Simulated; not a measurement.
## Os (P6_3/mmc, 2 atoms in the cell): optical mode 2 B1g against strain, fitted and tested on a withheld row

System: Os (P6_3/mmc, 2 atoms in the cell), 2 Os in the cell. From the study “Os (P6_3/mmc, 2 atoms in the cell) under uniaxial strain along c”.

Method: DFT PBEsol, scalar-relativistic, plane waves, PAW; PAW set soft_1. Settings shared by all rows: cutoff 420 eV. These are harmonic frequencies at zero temperature: anharmonic shifts, linewidths and thermal expansion are left out. Spin-orbit coupling is left out, which can matter for the heavy elements here. The PAW files were made for PBE; the program adapts parts of them to the functional of the run, but their partial waves stay those of PBE, an approximation that was not tested in this session. Only the zone centre was solved, so an instability at another wavevector cannot show here.

Optical modes are counted from below at rest and tracked from member to member by their patterns, and modes that stay within 0.3 cm⁻¹ of each other stand once; labels, where given, are those at rest; the edges not held and the atoms are relaxed in each cell; all runs use 18×18×12 k points and Methfessel-Paxton smearing of 0.2 eV.

Computed values, one withheld:

| strain (%) | optical mode 2 B1g (cm⁻¹) |
| --- | --- |
| -4 | 269.14 |
| -3 | 258.81 |
| -2 | 248.09 |
| -1 | 236.96 |
| 0 | 225.25 |
| 1 | 212.90 |
| 2 | ? |
| 3 | 186.69 |
| 4 | 173.15 |

**Question.** What optical mode 2 B1g should the row at strain = 2 % hold? Fit a suitable law to the other rows.

**Law.** A mode that keeps its pattern shifts smoothly with strain, linearly at first; a cubic holds the slope and its change. In symbols, ω = c0 + c1 x + c2 x² + c3 x³, x in %, with optical mode 2 B1g in cm⁻¹.

**Fit.** Least squares on 8 rows gives c0 = 225.155, c1 = -12.0188, c2 = -0.25495 and c3 = 0.0011021.

| strain (%) | computed | fit | computed − fit |
| --- | --- | --- | --- |
| -4 | 269.14 | 269.080 | 0.060 |
| -3 | 258.81 | 258.887 | -0.077 |
| -2 | 248.09 | 248.164 | -0.074 |
| -1 | 236.96 | 236.918 | 0.042 |
| 0 | 225.25 | 225.155 | 0.095 |
| 1 | 212.90 | 212.882 | 0.018 |
| 3 | 186.69 | 186.834 | -0.144 |
| 4 | 173.15 | 173.071 | 0.079 |

At zero strain the mode shifts by -12 cm⁻¹, or -5.34 %, for each percent of strain.

**Prediction.** At strain = 2 % the law predicts 200.106 cm⁻¹. The computed value is 199.98 cm⁻¹, 0.126 below the prediction (0.1 % of it). The row lies between fitted rows, so this is an interpolation. The miss is 1.6 times the rms residual of the fit, 0.081.

Wall times in the study that this comes from, which may hold more runs than are used here (PBEsol, Os, 2 atoms, cutoff 420 eV), all on 4 threads of Arm Neoverse V2, shared host:

| run | k-mesh | runs | wall time |
| --- | --- | --- | --- |
| cell relaxation | 18×18×10 | 1 | 6.8 s |
| cell relaxation | 18×18×12 | 9 | 5.7 to 16 s each |
| DFPT phonons | 18×18×12 | 9 | 19 to 20 s each |

[Hosts, paths, dates, database ids (printed as entryN), source tags and the programs' standing remarks are cut or masked in the printed files.]
